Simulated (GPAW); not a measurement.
The F K edge of atom 2 in LiPF6 (R-3), with 1 P at 1.62 Å and 1 Li at 1.99 Å (bent, 147°, site symmetry 1), was computed in 3 ways: excited-electron core hole (neutral cell), full core hole (charged cell) and no core hole. Program and functional: GPAW, LDA, Gaussian full width 0.9 eV up to 4 eV, rising linearly to 3.5 eV at 25 eV; cells of 8 atoms.

Each run is counted from its own lowest empty level or Fermi level and scaled to a mean of 1 over its first 20 eV.

| E (eV) | run 1 | run 2 | run 3 |
| --- | --- | --- | --- |
| -2.00 | 0.00 | 0.00 | 0.00 |
| -1.25 | 0.00 | 0.00 | 0.00 |
| -0.50 | 0.01 | 0.01 | 0.04 |
| 0.25 | 0.26 | 0.17 | 1.15 |
| 1.00 | 1.64 | 1.02 | 3.02 |
| 1.75 | 1.43 | 1.06 | 0.36 |
| 2.50 | 0.07 | 0.06 | 0.00 |
| 3.25 | 0.61 | 0.31 | 0.06 |
| 4.00 | 1.50 | 1.01 | 0.86 |
| 4.75 | 1.49 | 1.21 | 1.49 |
| 5.50 | 1.92 | 1.37 | 2.06 |
| 6.25 | 2.18 | 1.52 | 2.25 |
| 7.00 | 1.85 | 1.50 | 1.82 |
| 7.75 | 1.97 | 1.82 | 1.64 |
| 8.50 | 2.17 | 2.44 | 1.88 |
| 9.25 | 2.00 | 2.81 | 2.02 |
| 10.00 | 1.50 | 2.58 | 1.78 |
| 10.75 | 0.95 | 1.70 | 1.23 |
| 11.50 | 0.57 | 0.98 | 0.71 |
| 12.25 | 0.41 | 0.63 | 0.46 |
| 13.00 | 0.38 | 0.51 | 0.37 |
| 13.75 | 0.42 | 0.50 | 0.36 |
| 14.50 | 0.46 | 0.52 | 0.39 |
| 15.25 | 0.47 | 0.52 | 0.43 |
| 16.00 | 0.44 | 0.47 | 0.45 |
| 16.75 | 0.38 | 0.40 | 0.43 |
| 17.50 | 0.35 | 0.36 | 0.39 |
| 18.25 | 0.37 | 0.36 | 0.37 |
| 19.00 | 0.41 | 0.40 | 0.39 |
| 19.75 | 0.46 | 0.44 | 0.45 |
| 20.50 | 0.51 | 0.47 | 0.53 |
| 21.25 | 0.57 | 0.52 | 0.62 |
| 22.00 | 0.64 | 0.60 | 0.71 |
| 22.75 | 0.74 | 0.69 | 0.80 |
| 23.50 | 0.84 | 0.77 | 0.86 |
| 24.25 | 0.92 | 0.81 | 0.87 |
| 25.00 | 0.97 | 0.82 | 0.87 |
| 25.75 | 1.01 | 0.83 | 0.88 |
| 26.50 | 1.03 | 0.85 | 0.93 |
| 27.25 | 1.04 | 0.87 | 0.98 |
| 28.00 | 1.03 | 0.88 | 1.03 |
| 28.75 | 1.00 | 0.87 | 1.03 |
| 29.50 | 0.96 | 0.85 | 1.01 |
| 30.25 | 0.92 | 0.83 | 0.97 |

Question: Which run is which?

Run 1: excited-electron core hole (neutral cell) (area from −2 to 6 eV 7.0, main maxima 1.4 eV (2.15), 4.0 eV (1.50), 6.1 eV (2.20) and 8.6 eV (2.17)). Run 2: no core hole (area from −2 to 6 eV 4.9, main maxima 1.4 eV (1.42) and 9.4 eV (2.83)). Run 3: full core hole (charged cell) (area from −2 to 6 eV 7.0, main maxima 0.9 eV (3.14), 6.1 eV (2.26), 9.2 eV (2.02) and 16.1 eV (0.45)). With each curve scaled to its own mean, the area from −2 to 6 eV with the hole is 7.0 against 4.9, and the centre of weight from −1 to 20 eV moves by -0.9 eV: the hole pulls the absorber's empty states down.

Wall times in the study that this comes from, which may hold more runs than are used here (GPAW, LDA, LiPF6, 8 atoms, cutoff 500 eV), all on 4 MPI ranks of Intel Xeon 6975P-C (Granite Rapids), shared host:

| run | k-mesh | spectrum's k-mesh | empty bands | core hole | wall time |
| --- | --- | --- | --- | --- | --- |
| SCF | 6×6×6 | – | – | – | 27 s |
| core-level spectrum | 6×6×6 | 5×5×5 | 53 | – | 47 s |
| core-level spectrum | 5×5×5 | 6×6×6 | 53 | FCH | 45 s |
| core-level spectrum | 5×5×5 | 6×6×6 | 53 | XCH | 44 s |

[Hosts, paths, dates, database ids (printed as entryN), source tags and the programs' standing remarks are cut or masked in the printed files.]

[Lists of maxima count a maximum above −3 eV only where it reaches 4 % of the highest in the window and stands out from its surroundings by 2 % of it (1.5 % where it reaches 55 %); shoulders and weaker maxima are passed over, and of the rest the first, up to two pre-edge ones and the few strongest are named.]
